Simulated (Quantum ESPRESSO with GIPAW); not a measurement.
# Reading a 19F spectrum of RbAlF4

A crystal of composition RbAlF4 (one database entry, not always the ambient form) has the 19F spectrum and parameters below, calculated by GIPAW (PBEsol; shifts against CFCl3, scatter of the reference line 7 ppm; spans on the shift scale).

Simulated spectrum: 19F MAS at 30 kHz, 9.4 T (376.7 MHz), lines broadened by 2 ppm; rigid lattice, with dipolar and J couplings left out. Its lines over 1.5 % of the strongest:

```csv
δ (ppm),area
-98.0,0.02
-163.1,1.00
-177.6,0.97
-257.2,0.02
```

```csv
line,δ_iso (ppm),relative area,span (ppm),skew
A,-163.1,1,24.8,1.00
B,-177.6,1,62.9,0.79
```

**Question.** What do these values say of the surroundings and site symmetry of F?

A: skew ±1 point to an axis of order three or more. F(1) lies on an axis of order three or more, which demands an axial or isotropic tensor. The structure behind these values (space group P4/mmm; other structures could give like values):

```csv
line,surroundings,neighbours,bonds (Å),site symmetry
A,bound to AlRb4,5,1.78 to 2.93,4mm
B,bound to Al2,2,1.829,mmm
```

Wall times in the study that this comes from, which may hold more runs than are used here (PBEsol, RbAlF4, 6 atoms, k-mesh 5×5×3, cutoff 55 Ry), all on 4 MPI ranks of Arm Neoverse V2, shared host:

| program | run | wall time |
| --- | --- | --- |
| Quantum ESPRESSO's pw.x | SCF | 12 s |
| Quantum ESPRESSO's gipaw.x | NMR shieldings | 76 s |

Each time is that of one step. Some steps read the files of earlier runs, which need not all be listed here.

[Banner, clock, file and message-heading lines were taken out of the pw.x and gipaw.x logs.]

[Logs are printed without paths, hosts, clocks, repeated set-up lines and the standing remarks that a program may print on its own settings, such as how far it seeks lower states.]

[Hosts, paths, dates, database ids (printed as entryN), source tags and the programs' standing remarks are cut or masked in the printed files.]

[This study's Quantum ESPRESSO runs used a patched development version (8.0dev).]
